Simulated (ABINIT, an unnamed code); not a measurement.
# GaP (P6_3mc): changed settings of a GW run in ABINIT

A base run on GaP (P6_3mc), then changed inputs.

Method: LDA and many-body steps on it, plane waves, in ABINIT 10.8.3.

**1. The starting structure**

The structure is hexagonal, space group P6_3mc (No. 186). Conventional cell: a = 3.842 Å, b = 3.842 Å, c = 6.333 Å, α = 90.00°, β = 90.00°, γ = 120.00°. Ga has 4 P at 2.36 to 2.37 Å nearest. P has 4 Ga at 2.36 to 2.37 Å nearest. Farther neighbours are not listed.

The cell and positions are those that the Materials Project relaxed with its own functionals (PBE, PBE+U or r2SCAN), kept fixed. This is not the form that GaP usually takes at ambient conditions.

**2. Screening, 3×3×2 mesh, 238 bands, screening to 176.9 eV**

This step: ABINIT 10.8.3; RPA screening on LDA, plane waves, norm-conserving pseudopotentials.

The RPA dielectric matrix is built and inverted for each q.

run.abi reads:

```
acell 3*1.0 Angstrom
rprim 
  3.841718884622 -0.000000000005 0.000000000000
  -1.920859442307 3.327026148284 0.000000000000
  0.000000000000 0.000000000000 6.332932730000
ntypat 2
znucl 31 15
natom 4
typat 1 1 2 2
xred 
  0.666666666667 0.333333333333 0.500054490000
  0.333333333333 0.666666666667 0.000054490000
  0.666666666667 0.333333333333 0.873945510000
  0.333333333333 0.666666666667 0.373945510000
pp_dirpath "pseudos"
pseudos "Ga.upf, P.upf"
ecut 45
ngkpt 3 3 2
nshiftk 1
shiftk 0 0 0
kptopt 1
chksymbreak 0
istwfk *1
occopt 1
irdwfk 1
optdriver 3
nband 238
ecuteps 6.5
inclvkb 2
awtr 1
symchi 1
indata_prefix "in"
outdata_prefix "out"
tmpdata_prefix "tmp"
```

Started as:

```console
$ OMP_NUM_THREADS=1 mpirun -n 8 abinit run.abi > log
```

The program printed:

```text
.Version 10.8.3 of ABINIT. v10.8.2 released Aug 2026.

 Symmetries : space group P6_3 m c (#186); Bravais hP (primitive hexag.)
[... echo of the input left out ...]
== DATASET  1 ==================================================================
-   mpi_nproc: 8, omp_nthreads: 1 (-1 if OMP is not activated)

--- !DatasetInfo
iteration_state: {dtset: 1, }
dimensions: {natom: 4, nkpt: 6, mband: 238, nsppol: 1, nspinor: 1, nspden: 1, mpw: 7893, }
cutoff_energies: {ecut:  45.0, pawecutdg:  -1.0, }
electrons: {nelect:   5.20000000E+01, charge:   0.00000000E+00, occopt:   1.00000000E+00, tsmear:   1.00000000E-02, }

 SCREENING: Calculation of the susceptibility and dielectric matrices

 Based on a program developped by R.W. Godby, V. Olevano, G. Onida, and L. Reining.
 Incorporated in ABINIT by V. Olevano, G.-M. Rignanese, and M. Torrent.
.Using double precision arithmetic ; gwpc =  8

[... cell and pseudopotentials left out ...]
--------------------------------------------------------------------------------

 ==== K-mesh for the wavefunctions ====
 Number of points in the irreducible wedge :     6
[... list of points left out ...]
 Together with 12 symmetry operations and time-reversal symmetry
 yields    18 points in the full Brillouin Zone.

 ==== Q-mesh for the screening function ====
 Number of points in the irreducible wedge :     6
[... list of points left out ...]
 Together with 12 symmetry operations and time-reversal symmetry
 yields    18 points in the full Brillouin Zone.

 setmesh: FFT mesh size selected  =    27x   27x   50
          total number of points  =        36450

 vcoul_init : cutoff-mode = AUXILIARY_FUNCTION
 q-points for optical limit:   1
     1)      0.000010    0.000020    0.000030

- screening: taking advantage of time-reversal symmetry
- Maximum band index for partially occupied states nbvw = 26
- Remaining bands to be divided among processors   nbcw = 212
- Number of bands treated by each node ~26

 Number of electrons calculated from density =   52.0000; Expected =   52.0000
 average of density, n =  0.095196
 r_s =    1.3586
 omega_plasma =   29.7622 [eV]

 calculating chi0 at frequencies [eV] :
  1    0.000000E+00    0.000000E+00
  2    0.000000E+00    2.976224E+01

--------------------------------------------------------------------------------
  q-point number  1        q = ( 0.000000, 0.000000, 0.000000) [r.l.u.]
--------------------------------------------------------------------------------
[... chi0 elements left out ...]
 For q-point:  0.000010 0.000020 0.000030
  dielectric constant =  21.6803
  dielectric constant without local fields =  23.6330

  Average fulfillment of the sum rule on Im[epsilon] for q-point    1 :     49.99  [%]
[... wings left out ...]
  q-point number  2        q = ( 0.333333, 0.000000, 0.000000) [r.l.u.]
--------------------------------------------------------------------------------
[... chi0 elements left out ...]
  Average fulfillment of the sum rule on Im[epsilon] for q-point    2 :     52.11  [%]

 [... 4 further q-points ...]
```

Elapsed: 2.1 min, on 8 MPI ranks of Arm Neoverse N1, shared host; peak memory 2.6 GiB.

This step gave:

- ε∞ with local fields, on this mesh, along the program's q direction: 21.68
- the same without local fields: 23.63
- plasma frequency: 29.76 eV
- plane waves in the screening matrix: 415

Local fields lower ε∞ by 8 %. On a Γ-centred mesh this coarse the value itself is usually too large, while a short band sum pulls it down.

**3. Base**

The self-energy is evaluated for the states that the input lists, and the levels follow from it, in one-shot runs by the linearised quasiparticle equation.

This step: G0W0 on LDA, plane waves, norm-conserving pseudopotentials.

Changes to run.abi since step 2:

```diff
@@ -25,8 +25,15 @@
 irdwfk 1
-optdriver 3
+optdriver 4
 nband 238
+gwcalctyp 0
+ecutsigx 45
+symsigma 1
+nkptgw 1
+kptgw 
+  0.0000000000 0.0000000000 0.0000000000
+bdgw 
+  25 28
 ecuteps 6.5
-inclvkb 2
-awtr 1
-symchi 1
+irdscr 1
+ppmodel 1
 indata_prefix "in"
```

The program printed:

```text
.Version 10.8.3 of ABINIT. v10.8.2 released Aug 2026.

 Symmetries : space group P6_3 m c (#186); Bravais hP (primitive hexag.)
[... echo of the input left out ...]
== DATASET  1 ==================================================================
-   mpi_nproc: 8, omp_nthreads: 1 (-1 if OMP is not activated)

--- !DatasetInfo
iteration_state: {dtset: 1, }
dimensions: {natom: 4, nkpt: 6, mband: 238, nsppol: 1, nspinor: 1, nspden: 1, mpw: 7893, }
cutoff_energies: {ecut:  45.0, pawecutdg:  -1.0, }
electrons: {nelect:   5.20000000E+01, charge:   0.00000000E+00, occopt:   1.00000000E+00, tsmear:   1.00000000E-02, }

 SIGMA: Calculation of the GW corrections

 Based on a program developped by R.W. Godby, V. Olevano, G. Onida, and L. Reining.
 Incorporated in ABINIT by V. Olevano, G.-M. Rignanese, and M. Torrent.
.Using double precision arithmetic ; gwpc =  8

[... cell and pseudopotentials left out ...]
--------------------------------------------------------------------------------

 ==== K-mesh for the wavefunctions ====
 Number of points in the irreducible wedge :     6
[... list of points left out ...]
 Together with 12 symmetry operations and time-reversal symmetry
 yields    18 points in the full Brillouin Zone.

 ==== Q-mesh for screening function ====
 Number of points in the irreducible wedge :     6
[... list of points left out ...]
 Together with 12 symmetry operations and time-reversal symmetry
 yields    18 points in the full Brillouin Zone.

 vcoul_init : cutoff-mode = AUXILIARY_FUNCTION
 q-points for optical limit:   1
     1)      0.000010    0.000020    0.000030
 setmesh: FFT mesh size selected  =    45x   45x   80
          total number of points  =       162000

 Number of electrons calculated from density =   52.0000; Expected =   52.0000
 average of density, n =  0.095196
 r_s =    1.3586
 omega_plasma =   29.7622 [eV]

 === KS Band Gaps ===
  >>>> For spin  1
   Minimum direct gap =   1.1884 [eV], located at k-point      :   0.0000  0.0000  0.0000
   Fundamental gap    =   1.1884 [eV], Top of valence bands at :   0.0000  0.0000  0.0000
                                       Bottom of conduction at :   0.0000  0.0000  0.0000
 SIGMA fundamental parameters:
 PLASMON POLE MODEL  1
 number of plane-waves for SigmaX                 7825
 number of plane-waves for SigmaC and W            415
 number of plane-waves for wavefunctions          7825
 number of bands                                   238
 number of independent spin polarizations            1
 number of spinorial components                      1
 number of k-points in IBZ                           6
 number of q-points in IBZ                           6
 number of symmetry operations                      12
 number of k-points in BZ                           18
 number of q-points in BZ                           18
 number of frequencies for dSigma/dE                 9
 frequency step for dSigma/dE [eV]                0.25
 number of omega for Sigma on real axis              0
 max omega for Sigma on real axis  [eV]           0.00
 zcut for avoiding poles [eV]                     0.10

 EPSILON^-1 parameters (SCR file):
 dimension of the eps^-1 matrix on file            415
 dimension of the eps^-1 matrix used               415
 number of plane-waves for wavefunctions          7825
 number of bands                                   238
 number of q-points in IBZ                           6
 number of frequencies                               2
 number of real frequencies                          1
 number of imag frequencies                          1

 matrix elements of self-energy operator (all in [eV])

 Perturbative Calculation

--- !SelfEnergy_ee
iteration_state: {dtset: 1, }
kpoint     : [   0.000,    0.000,    0.000, ]
spin       : 1
KS_gap     :    1.188
QP_gap     :    2.193
Delta_QP_KS:    1.005
data: !SigmaeeData |
     Band     E0 <VxcDFT>   SigX SigC(E0)      Z dSigC/dE  Sig(E)    E-E0       E
       25   5.178 -13.249 -15.208   1.236   0.781  -0.280 -13.814  -0.564   4.614
       26   5.178 -13.249 -15.208   1.236   0.781  -0.280 -13.814  -0.564   4.614
       27   6.366 -12.238  -7.446  -4.240   0.798  -0.254 -11.798   0.440   6.807
       28   6.783 -13.132  -8.164  -4.333   0.789  -0.267 -12.631   0.501   7.284

== END DATASET(S) ==============================================================
================================================================================

 -outvars: echo values of variables after computation  --------
           etotal      0.0000000000E+00
            nband         238
             nkpt           6
          spgroup         186
 [... the other variables as echoed above ...]

 Calculation completed.
```

The job ended after 16 s (8 MPI ranks; peak memory 2.1 GiB).

This step gave:

| Property | Result |
| --- | --- |
| G0W0 gap on the points computed | 2.193 eV |
| starting gap on the mesh | 1.189 eV |
| k of the valence top | 0, 0, 0 |
| k of the conduction bottom | 0, 0, 0 |
| Z at the valence top | 0.781 |
| Z at the conduction bottom | 0.798 |
| least direct G0W0 gap on the computed points | 2.193 eV |

The gap on the mesh goes from 1.19 eV to 2.19 eV, a correction of +1.00 eV.

**4. Exchange cutoff**

Changes to run.abi since step 3:

```diff
@@ -28,3 +28,3 @@
 gwcalctyp 0
-ecutsigx 45
+ecutsigx 6.8
 symsigma 1
```

The program printed:

```text
.Version 10.8.3 of ABINIT. v10.8.2 released Aug 2026.

 Symmetries : space group P6_3 m c (#186); Bravais hP (primitive hexag.)
[... echo of the input left out ...]
== DATASET  1 ==================================================================
-   mpi_nproc: 8, omp_nthreads: 1 (-1 if OMP is not activated)

--- !DatasetInfo
iteration_state: {dtset: 1, }
dimensions: {natom: 4, nkpt: 6, mband: 238, nsppol: 1, nspinor: 1, nspden: 1, mpw: 7893, }
cutoff_energies: {ecut:  45.0, pawecutdg:  -1.0, }
electrons: {nelect:   5.20000000E+01, charge:   0.00000000E+00, occopt:   1.00000000E+00, tsmear:   1.00000000E-02, }

 SIGMA: Calculation of the GW corrections

 Based on a program developped by R.W. Godby, V. Olevano, G. Onida, and L. Reining.
 Incorporated in ABINIT by V. Olevano, G.-M. Rignanese, and M. Torrent.
.Using double precision arithmetic ; gwpc =  8

[... cell and pseudopotentials left out ...]
--------------------------------------------------------------------------------

 ==== K-mesh for the wavefunctions ====
 Number of points in the irreducible wedge :     6
[... list of points left out ...]
 Together with 12 symmetry operations and time-reversal symmetry
 yields    18 points in the full Brillouin Zone.

 ==== Q-mesh for screening function ====
 Number of points in the irreducible wedge :     6
[... list of points left out ...]
 Together with 12 symmetry operations and time-reversal symmetry
 yields    18 points in the full Brillouin Zone.

 vcoul_init : cutoff-mode = AUXILIARY_FUNCTION
 q-points for optical limit:   1
     1)      0.000010    0.000020    0.000030
 setmesh: FFT mesh size selected  =    27x   27x   54
          total number of points  =        39366

 Number of electrons calculated from density =   52.0000; Expected =   52.0000
[...]
number of k-points in IBZ                           6
 number of q-points in IBZ                           6
 number of symmetry operations                      12
 number of k-points in BZ                           18
 number of q-points in BZ                           18
 number of frequencies for dSigma/dE                 9
 frequency step for dSigma/dE [eV]                0.25
 number of omega for Sigma on real axis              0
 max omega for Sigma on real axis  [eV]           0.00
 zcut for avoiding poles [eV]                     0.10

 EPSILON^-1 parameters (SCR file):
 dimension of the eps^-1 matrix on file            415
 dimension of the eps^-1 matrix used               415
 number of plane-waves for wavefunctions          7825
 number of bands                                   238
 number of q-points in IBZ                           6
 number of frequencies                               2
 number of real frequencies                          1
 number of imag frequencies                          1

 matrix elements of self-energy operator (all in [eV])

 Perturbative Calculation

--- !SelfEnergy_ee
iteration_state: {dtset: 1, }
kpoint     : [   0.000,    0.000,    0.000, ]
spin       : 1
KS_gap     :    1.188
QP_gap     :    2.357
Delta_QP_KS:    1.168
data: !SigmaeeData |
     Band     E0 <VxcDFT>   SigX SigC(E0)      Z dSigC/dE  Sig(E)    E-E0       E
       25   5.178 -13.249 -14.647   1.236   0.781  -0.280 -13.376  -0.126   5.051
       26   5.178 -13.249 -14.647   1.236   0.781  -0.280 -13.376  -0.126   5.051
       27   6.366 -12.238  -6.692  -4.240   0.798  -0.254 -11.196   1.042   7.408
       28   6.783 -13.132  -7.444  -4.333   0.789  -0.267 -12.062   1.070   7.853

== END DATASET(S) ==============================================================
================================================================================

 -outvars: echo values of variables after computation  --------
           etotal      0.0000000000E+00
            nband         238
             nkpt           6
          spgroup         186
 [... the other variables as echoed above ...]

 Calculation completed.
```

It took 16 s on 8 MPI ranks; peak memory 2.1 GiB; 2.1 min of CPU time.

This step gave:

| Item | Value |
| --- | --- |
| G0W0 gap on the points computed | 2.357 eV |
| starting gap on the mesh | 1.189 eV |
| k of the valence top | 0, 0, 0 |
| k of the conduction bottom | 0, 0, 0 |
| Z at the valence top | 0.781 |
| Z at the conduction bottom | 0.798 |
| least direct G0W0 gap on the computed points | 2.357 eV |

**5. A keyword of another program**

Changes to run.abi since step 4:

```diff
@@ -28,3 +28,3 @@
 gwcalctyp 0
-ecutsigx 6.8
+ecutsigx 45
 symsigma 1
@@ -38,2 +38,3 @@
 ppmodel 1
+ecut_chi 100
 indata_prefix "in"
```

The program printed:

```text
.Version 10.8.3 of ABINIT. v10.8.2 released Aug 2026.

 Symmetries : space group P6_3 m c (#186); Bravais hP (primitive hexag.)
================================================================================
 Values of the parameters that define the memory need of the present run
     intxc =       0    ionmov =       0      iscf =       7    lmnmax =       6
     lnmax =       6     mgfft =      75  mpssoang =       3    mqgrid =    3614
     natom =       4  nloc_mem =       1    nspden =       1   nspinor =       1
    nsppol =       1      nsym =      12    n1xccc =    2501    ntypat =       2
    occopt =       1   xclevel =       1
-    mband =         238        mffmem =           1         mkmem =           1
       mpw =        7893          nfft =      151875          nkpt =           6
================================================================================
  Rough estimation (10% accuracy) of disk space for files :
================================================================================

--------------------------------------------------------------------------------
------------- Echo of variables that govern the present computation ------------
--------------------------------------------------------------------------------
 -outvars: echo values of preprocessed input variables --------
            acell      1.8897261259E+00  1.8897261259E+00  1.8897261259E+00 Bohr

             bdgw          25      28
      chksymbreak           0
             ecut      4.50000000E+01 Hartree
          ecuteps      6.50000000E+00 Hartree
         ecutsigx      4.50000000E+01 Hartree
          ecutwfn      4.50000000E+01 Hartree
-          fftalg         312
           irdscr           1
           irdwfk           1

              ixc       -1012
[...]
npwwfn        7825
             nsym          12
           ntypat           2
              occ      2.000000  2.000000  2.000000  2.000000  2.000000  2.000000
                       2.000000  2.000000  2.000000  2.000000  2.000000  2.000000
                       2.000000  2.000000  2.000000  2.000000  2.000000  2.000000
                       2.000000  2.000000  2.000000  2.000000  2.000000  2.000000
[...]
0.000000  0.000000  0.000000  0.000000  0.000000  0.000000
   [... 29 further rows ...]
                       0.000000  0.000000  0.000000  0.000000  0.000000  0.000000
                       0.000000  0.000000  0.000000  0.000000
        optdriver           4
            rprim      3.8417188846E+00 -5.0000000000E-12  0.0000000000E+00
[...]
spgroup         186

             xred      6.6666666667E-01  3.3333333333E-01  5.0005449000E-01
[...]
6.6666666667E-01  3.3333333333E-01  8.7394551000E-01
                       3.3333333333E-01  6.6666666667E-01  3.7394551000E-01
            znucl       31.00000   15.00000

================================================================================

 chkinp: Checking input parameters for consistency.

--- !ERROR
message: |
    Found token: `ECUT_CHI` in the input file.
    This name is not one of the registered input variable names (see
    Action: check your input file. Perhaps you mistyped the input variable,
    or specified "img", although this was not permitted for this input variable.

--- !ERROR
message: |
    Found token: `ECUT_CHI` in the input file.
    This name is not one of the registered input variable names (see
    Action: check your input file. Perhaps you mistyped the input variable,
    or specified "img", although this was not permitted for this input variable.

--- from the log ---
Found token: `ECUT_CHI` in the input file.
    This name is not one of the registered input variable names (see
    Action: check your input file. Perhaps you mistyped the input variable,
    or specified "img", although this was not permitted for this input variable.
```

Run time: 0.86 s. Hardware: 8 MPI ranks; peak memory 0.05 GiB.

The run stopped with an error after 0.86 s.

The program's words: Found token: `ECUT_CHI` in the input file. This name is not one of the registered input variable names (see Action: check your input file. Perhaps you mistyped the input variable, or specified "img", although this was not permitted for this input variable.

The fault put into this input: a keyword of another program.

**6. Side by side**

Times are wall times on 8 MPI ranks of Arm Neoverse N1, shared host, good to a factor of about two. A run's time includes the screening step that it read.

| run | mesh | bands | screening cutoff (eV) | DFT gap (eV) | gap on the mesh (eV) | direct (eV) | ε∞ used | time |
| --- | --- | --- | --- | --- | --- | --- | --- | --- |
| base | 3×3×2 | 238 | 176.9 | 1.189 | 2.193 | 2.193 | 21.68 | 2.4 min |
| exchange cutoff | 3×3×2 | 238 | 176.9 | 1.189 | 2.357 | 2.357 | 21.68 | 2.4 min |

**7. Results**

```json
{
 "base": "2.193 eV",
 "exchange cutoff": "2.357 eV",
 "known limits": "not at the basis limit; no spin-orbit coupling; coarse k mesh"
}
```

In words: Exchange cutoff: +0.164 eV against base (keys changed: ecutsigx). Bands and cutoff are finite, so the gap is not at the basis limit. The miss can reach some tenths of an eV and take either sign; the mesh is an error of its own. In the G0W0 runs levels were corrected at 1 k point alone, so a gap called «on the mesh» is the least over those, and an edge elsewhere would be missed. The 3×3×2 mesh is coarse for this cell, which bears on the long-range parts of exchange and screening. The many-body steps are scalar-relativistic: spin-orbit coupling is not in them.

[Paths, hosts, dates, memory and timing lines, banners, echoed tables and standing remarks are left out of the program output.]

[Logs are printed without paths, hosts, clocks, repeated set-up lines and the standing remarks that a program may print on its own settings, such as how far it seeks lower states.]

[Runs of the session that timed out or met a known fault of the program may be left out.]

[Hosts, paths, dates, database ids (printed as entryN), source tags and the programs' standing remarks are cut or masked in the printed files.]

[G0W0 gaps are taken among the corrected bands and points alone; a level outside them can change the order at an edge.]

[Where the unnamed code stands beside ABINIT at settings called matched, ABINIT's density can come from a denser mesh and the files from another edition; pairs whose starting gaps differed by over 0.03 eV were left out, so agreement reads better than it is.]
